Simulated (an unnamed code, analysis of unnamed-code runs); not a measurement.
# Does V_S go to the (100) surface of MgS?, part 2 of 2

How does the energy of V_S change with depth under the (100) face of MgS? Model: a cell of 72 host atoms with 1 S taken out, a symmetric slab with vacuum.

unnamed code; plane-wave PAW DFT, PBE; a slab with vacuum, neutral defects.

So far. Step 2 (The clean slab): On a dense mesh the slab's energy differs by 42 meV an atom, so the supercells take one more k-point along each vector. Step 3 (Does the supercell reconstruct?): Atoms end at most 0.03 Å from the small cell's positions, so the small cell's structure is at least a local minimum.

### Step 4. The defect, layer by layer

Level of this step: plane-wave PAW DFT, PBE, periodic cell with vacuum; relaxation of a neutral defect in a slab; PAW set soft_1 (unnamed code).

Each layer's defect is relaxed from random displacements, at more than one total moment, because the electrons or holes left behind may pair or not. Layer 1 is shown in full.

layer1_M0.relax/input.yaml

```yaml
crystal:
  lattice:
    - [11.049522, 0.0, 0.0]
    - [0.0, 11.049522, 0.0]
    - [0.0, 0.0, 21.0]
  atoms:
    - { symbol: Mg, position: [0.33419729, 0.33340754, 0.43389499] }
    - { symbol: Mg, position: [0.16743563, 0.16683944, 0.31950912] }
    - { symbol: Mg, position: [0.33404074, 0.33352299, 0.68058878] }
    - { symbol: Mg, position: [0.16734435, 0.16669049, 0.566145] }
    - { symbol: S, position: [0.33414883, 0.33342184, 0.3090721] }
    - { symbol: S, position: [0.16740624, 0.16662253, 0.4394366] }
    - { symbol: S, position: [0.33403939, 0.33328475, 0.56067058] }
    - { symbol: S, position: [0.16742033, 0.16672453, 0.69113757] }
    - { symbol: Mg, position: [0.33413156, 0.66655615, 0.43402496] }
    - { symbol: Mg, position: [0.16753614, 0.5001965, 0.31956552] }
    - { symbol: Mg, position: [0.33397323, 0.66697184, 0.68063087] }
    - { symbol: Mg, position: [0.16740144, 0.50000339, 0.56627572] }
    - { symbol: S, position: [0.33406236, 0.66683181, 0.30917097] }
    - { symbol: S, position: [0.16742491, 0.49995641, 0.43949093] }
    - { symbol: S, position: [0.33408349, 0.66658076, 0.56068935] }
    - { symbol: S, position: [0.16732526, 0.50009594, 0.69117208] }
    - { symbol: Mg, position: [0.33430142, 1.00000065, 0.43387723] }
    - { symbol: Mg, position: [0.16735249, 0.83352342, 0.31953647] }
    - { symbol: Mg, position: [0.33393699, 1.0001063, 0.68061534] }
    - { symbol: Mg, position: [0.16752065, 0.83324564, 0.5661953] }
    - { symbol: S, position: [0.33422024, 1.00001348, 0.309032] }
    - { symbol: S, position: [0.1675045, 0.83340691, 0.43943829] }
    - { symbol: S, position: [0.33405934, 0.99999678, 0.56068592] }
    - { symbol: S, position: [0.16728111, 0.83330972, 0.69111727] }
    - { symbol: Mg, position: [0.66768487, 0.333431, 0.43388817] }
    - { symbol: Mg, position: [0.50087521, 0.16689723, 0.31935774] }
    - { symbol: Mg, position: [0.66722136, 0.33349335, 0.68060065] }
    - { symbol: Mg, position: [0.50080705, 0.16669615, 0.5660285] }
    - { symbol: S, position: [0.66743054, 0.33358164, 0.30899662] }
    - { symbol: S, position: [0.50090271, 0.16670984, 0.43935662] }
    - { symbol: S, position: [0.66752227, 0.33338321, 0.56067224] }
    - { symbol: S, position: [0.50066156, 0.16675013, 0.69097107] }
    - { symbol: Mg, position: [0.66750232, 0.66663835, 0.43394842] }
    - { symbol: Mg, position: [0.50055596, 0.50031722, 0.31942545] }
    - { symbol: Mg, position: [0.66726983, 0.66690061, 0.68065698] }
    - { symbol: Mg, position: [0.50087206, 0.49999292, 0.56614445] }
    - { symbol: S, position: [0.6674337, 0.66679119, 0.3090246] }
    - { symbol: S, position: [0.50088721, 0.49998022, 0.43941118] }
    - { symbol: S, position: [0.66742207, 0.66679345, 0.56076306] }
    - { symbol: Mg, position: [0.66757327, 1.00011855, 0.43382284] }
    - { symbol: Mg, position: [0.50087701, 0.83338439, 0.31948975] }
    - { symbol: Mg, position: [0.66741474, 1.000246, 0.68061683] }
    - { symbol: Mg, position: [0.50075193, 0.83351216, 0.56607824] }
    - { symbol: S, position: [0.66754463, 1.0001041, 0.3089742] }
    - { symbol: S, position: [0.50080772, 0.83334915, 0.43946719] }
    - { symbol: S, position: [0.66749199, 1.00010728, 0.56068684] }
    - { symbol: S, position: [0.50063926, 0.83346732, 0.691072] }
    - { symbol: Mg, position: [1.00085884, 0.3333839, 0.43395758] }
    - { symbol: Mg, position: [0.83415084, 0.167038, 0.31939287] }
    - { symbol: Mg, position: [1.00062372, 0.33373367, 0.68070228] }
    - { symbol: Mg, position: [0.83409168, 0.16670975, 0.56608785] }
    - { symbol: S, position: [1.00078331, 0.33347698, 0.30907549] }
    - { symbol: S, position: [0.8341644, 0.16669297, 0.43936407] }
    - { symbol: S, position: [1.00063418, 0.33345587, 0.5607513] }
    - { symbol: S, position: [0.8341438, 0.16699615, 0.6911205] }
    - { symbol: Mg, position: [1.00096939, 0.66676213, 0.43402671] }
    - { symbol: Mg, position: [0.83419082, 0.50032052, 0.31950894] }
    - { symbol: Mg, position: [1.00044759, 0.66697135, 0.68075218] }
    - { symbol: Mg, position: [0.83397126, 0.50017217, 0.56619476] }
    - { symbol: S, position: [1.00083278, 0.66684895, 0.30905809] }
    - { symbol: S, position: [0.83420765, 0.50013928, 0.439412] }
    - { symbol: S, position: [1.00072834, 0.66670529, 0.56080365] }
    - { symbol: S, position: [0.83390088, 0.50027509, 0.69118395] }
    - { symbol: Mg, position: [1.00079947, 0.99997705, 0.43383395] }
    - { symbol: Mg, position: [0.83426209, 0.83350395, 0.31950001] }
    - { symbol: Mg, position: [1.00061481, 1.0002399, 0.68060859] }
    - { symbol: Mg, position: [0.83412294, 0.83355882, 0.56614616] }
    - { symbol: S, position: [1.00077303, 1.00019726, 0.30895655] }
    - { symbol: S, position: [0.8341205, 0.83336183, 0.43942332] }
    - { symbol: S, position: [1.0007843, 0.99997487, 0.56069463] }
    - { symbol: S, position: [0.83402803, 0.83361141, 0.6911083] }
basis:
  ecutwfc: 420
  xc_grid: 2
hamiltonian:
  xc: pbe
  pseudopotentials: { kind: paw, paw: { folder: soft_1 } }
kpoints:
  mp_grid: { grid: [2, 2, 1] }
scf:
  occupations: { method: fermi_dirac, width: 0.01 }
  max_iter: 80
output:
  forces: true
relax:
  f_tol: 0.03
  max_steps: 90
  random_displacement: { amplitude: 0.05, seed: 7466 }
```

Command:

```console
$ dft run input.yaml --threads 32 --pin off --max-ram 84787MiB --backend cuda --events-out ev --progress --plain --runs-dir out --max-vram 78GiB
```

Numbers of over 12 decimals in the logs are rounded to 6 here.

Output:

```text
[...]
Crystal: 71 atoms, lattice volume = 2563.931 Å³
Basis set: ecut = 420 eV, 50155 PW (Γ), exchange–correlation on 150×150×288 points (8 copies of the dense FFT grid, shifted against one another)
Bands: 356, of which v1, the nominal top of the filled ones, is band 285 counted from 1 (284 counted from 0)
[...]
k-points: 4
[...]
SCF 1 converged in 8 iterations: F = -100922.111764 eV  dr2 = 9.73e-6
[...]
relax step   1: F+E_penalty+E_count = -100922.11176415 eV  Δ(F+E_penalty+E_count) = +0.000e0 eV  max|allowed force component| = 5.441e-1 eV/Å  Δτ_max = 0.0000 Å  (8 SCF iters, dr2 threshold 2.25e-5 eV [...]
[...]
SCF 4 converged in 7 iterations: F = -100922.631270 eV  dr2 = 3.12e-8
relax step   4: F+E_penalty+E_count = -100922.63126952 eV  Δ(F+E_penalty+E_count) = -6.873e-3 eV  max|allowed force component| = 1.729e-2 eV/Å  Δτ_max = 0.0327 Å  (7 SCF iters, accepted)
SCF converged after 7 iterations
[...]
```

It took 7 s on 1 × NVIDIA GB200 with 32 threads of Arm Neoverse V2, shared host; peak memory 1.4 GiB; 18 s of CPU time.

Step by step:

```tsv
step	energy less that of the first step (eV)	largest force component (eV/Å)
1	0.0000	0.5441
2	-0.3866	0.2928
3	-0.5126	0.0763
4	-0.5195	0.0173
```

The atoms that moved most (Å, from the sites as typed, ahead of the random displacement, the mean shift of all atoms taken out):

```tsv
atom	dx	dy	dz	length
Mg36	0.000	0.002	0.081	0.081
Mg35	-0.036	-0.039	-0.018	0.056
Mg11	0.035	-0.035	-0.018	0.052
Mg27	-0.024	0.027	-0.016	0.040
Mg3	0.020	0.019	-0.019	0.034
S32	-0.001	0.025	0.019	0.031
S16	0.027	-0.002	0.014	0.030
S47	0.000	-0.018	0.015	0.023
```

The atoms nearest to the centre after the run:

```tsv
atom	distance (Å)
Mg36	2.546
Mg35	2.569
Mg27	2.572
Mg11	2.575
Mg3	2.581
S32	3.650
S16	3.657
S63	3.667
S47	3.674
```

All relaxations:

```tsv
layer	depth (Å)	moment (μB)	outcome	structures computed	largest displacement from the input (Å)	time
1	0.00	0	converged	4	0.08	7 s
1	0.00	2	converged	4	0.16	8.7 s
2	2.74	0	converged	5	0.31	6.1 s
2	2.74	2	converged	4	0.18	10 s
```

The relaxation ends 7.3 meV an atom lower than the displaced start, with a largest force component of 0.017 eV/Å.

### Step 5. Energies and states

Single points on the relaxed structures give the energies, all at one sampling, and show where the defect's states lie.

layer2_M0.point.pbe/input.yaml

```yaml
crystal:
  lattice:
    - [11.049522, 0.0, 0.0]
    - [0.0, 11.049522, 0.0]
    - [0.0, 0.0, 21.0]
  atoms:
    - { symbol: Mg, position: [0.33435191, 0.33330512, 0.43489935] }
    - { symbol: Mg, position: [0.16776311, 0.16671132, 0.3200559] }
[... 30 atom lines left out ...]
    - { symbol: Mg, position: [0.66774304, 0.66673598, 0.43275018] }
[... 1 atom line left out ...]
    - { symbol: Mg, position: [0.66777655, 0.66673436, 0.66582244] }
    - { symbol: Mg, position: [0.50397395, 0.50289112, 0.56620717] }
[... 6 atom lines left out ...]
    - { symbol: Mg, position: [0.50417001, 0.83036702, 0.56621497] }
[... 15 atom lines left out ...]
    - { symbol: Mg, position: [0.83157466, 0.50289423, 0.56622843] }
[... 7 atom lines left out ...]
    - { symbol: Mg, position: [0.83138614, 0.83037926, 0.56623117] }
[... 3 atom lines left out ...]
    - { symbol: S, position: [0.83451565, 0.83347094, 0.68953827] }
basis:
  ecutwfc: 420
  xc_grid: 2
hamiltonian:
  xc: pbe
  pseudopotentials: { kind: paw, paw: { folder: soft_1 } }
kpoints:
  mp_grid: { grid: [2, 2, 1] }
scf:
  occupations: { method: fermi_dirac, width: 0.01 }
  max_iter: 80
output:
  forces: true
  eigenvalues: true
  eigenstates: { localisation: true }
  populations: true
checkpoint:
  write: "../layer2_M0.point.pbe.run"
  compress: false
  write_wavefunctions: false
  write_every: 100000
```

Output:

```text
[...]
Crystal: 71 atoms, lattice volume = 2563.931 Å³
Basis set: ecut = 420 eV, 50155 PW (Γ), exchange–correlation on 150×150×288 points (8 copies of the dense FFT grid, shifted against one another)
Bands: 356, of which v1, the nominal top of the filled ones, is band 285 counted from 1 (284 counted from 0)
[...]
k-points: 4
[...]
SCF iter   1: F=—  HF=-100940.560662 eV  |F-HF|=—  |Δ(HF+E_count)|=         —  Δρ=3.20e-2  dr2=5.52e1  ethr=3.10e-3  ⟨swp⟩=10.2  Hψ=7412  notcnv=0  defer=121
[...]
SCF iter   2: F=—  HF=-100923.980624 eV  |F-HF|=—  |Δ(HF+E_count)|=    1.66e1  Δρ=1.28e-2  dr2=6.85e0  ethr=3.10e-3  ⟨swp⟩=3.0  Hψ=2244  notcnv=0  defer=254
[...]
SCF iter   9: F=—  HF=-100922.929815 eV  |F-HF|=—  |Δ(HF+E_count)|=   1.32e-6  Δρ=4.22e-6  dr2=7.74e-7  ethr=2.43e-9  ⟨swp⟩=2.0  Hψ=1594  notcnv=0  defer=254
SCF iter  10: F=-100922.929815 eV  HF=-100922.929815 eV  |F-HF|=3.57e-8  |Δ(HF+E_count)|=   2.26e-7  Δρ=7.02e-7  dr2=4.57e-8  ethr=1.75e-11  ⟨swp⟩=24.2  Hψ=11199  notcnv=0
SCF 1 converged in 10 iterations: F = -100922.929815 eV  dr2 = 4.57e-8
[...]
SCF converged after 10 iterations
Free energy (F): -100922.929815 eV
[...]
Fermi energy:    2.480453 eV
[...]
--- Löwdin populations: 71 sites ---
[...]
spilling = 0.010173 (of n_electrons = 570.000000)
[...]
```

The job ended after 4.4 s (1 × NVIDIA GB200 with 32 threads; peak memory 3.1 GiB; 41 s of CPU time).

From eigenstates.tsv, first k-point; energies on the run's zero. The participation number counts the atoms that a state is spread over, of 71; bands count from 0.

```tsv
spin	band	energy (eV)	occupation	participation	largest share on	share
both	279	0.027	2.00	19.5	S8	0.08
both	280	0.126	2.00	24.0	S39	0.08
both	281	0.162	2.00	18.2	S63	0.10
both	282	0.171	2.00	23.1	S8	0.08
both	283	0.172	2.00	23.1	S8	0.08
both	284	1.568	2.00	13.1	Mg35	0.17
both	285	3.499	0.00	58.2	Mg35	0.04
both	286	3.545	0.00	46.2	Mg18	0.04
both	287	3.888	0.00	22.0	Mg33	0.16
both	288	4.140	0.00	27.0	Mg26	0.10
both	289	4.140	0.00	27.0	Mg10	0.10
```

Under PBE, periodic cell with vacuum at the first k-point of a 2×2×1 Γ-centred mesh, the highest filled state is spread over 13 of 71 atoms, and the lowest empty one, 1.93 eV above it, is spread over 58 of 71 atoms.

Against the clean slab and S (S12 rings, Pnnm; not the stable S8 form):

```tsv
layer	depth (Å)	total moment (μB)	formation energy (eV)	against the deepest layer (eV)
1	0.00	0	4.32	0.30
1	0.00	2	5.14	1.12
2	2.74	0	4.02	0.00
2	2.74	2	5.20	1.18
```

### Step 6. Results

| Property | Result |
| --- | --- |
| highest less deepest of the layers obtained (PBE) | 0.30 eV |
| layer of the lowest energy (PBE) | 2 |

What this shows: Under PBE V_S is 0.30 eV higher in layer 1 than in layer 2, 2.7 Å down, so of the sites run the one at the surface is the less favoured. The clean slab's gap at this sampling is 2.93 eV. Limits: neutral states alone; one site a layer, which need not be the same crystallographic site in every layer, at most four layers; one defect on one side of the slab, 11.0 Å from its images and with no dipole correction; the deepest layer of so thin a slab is not yet bulk, and the thickness was not varied; the in-plane lattice is the database's, not relaxed here; no adsorbates, no temperature.

[Logs are printed without paths, hosts, clocks, repeated set-up lines and the standing remarks that a program may print on its own settings, such as how far it seeks lower states.]

[Hosts, paths, dates, database ids (printed as entryN), source tags and the programs' standing remarks are cut or masked in the printed files.]

[Maps of the electrostatic potential energy from the unnamed code leave out the sawtooth potential of an applied field or a dipole correction, so their vacuum need not be flat.]
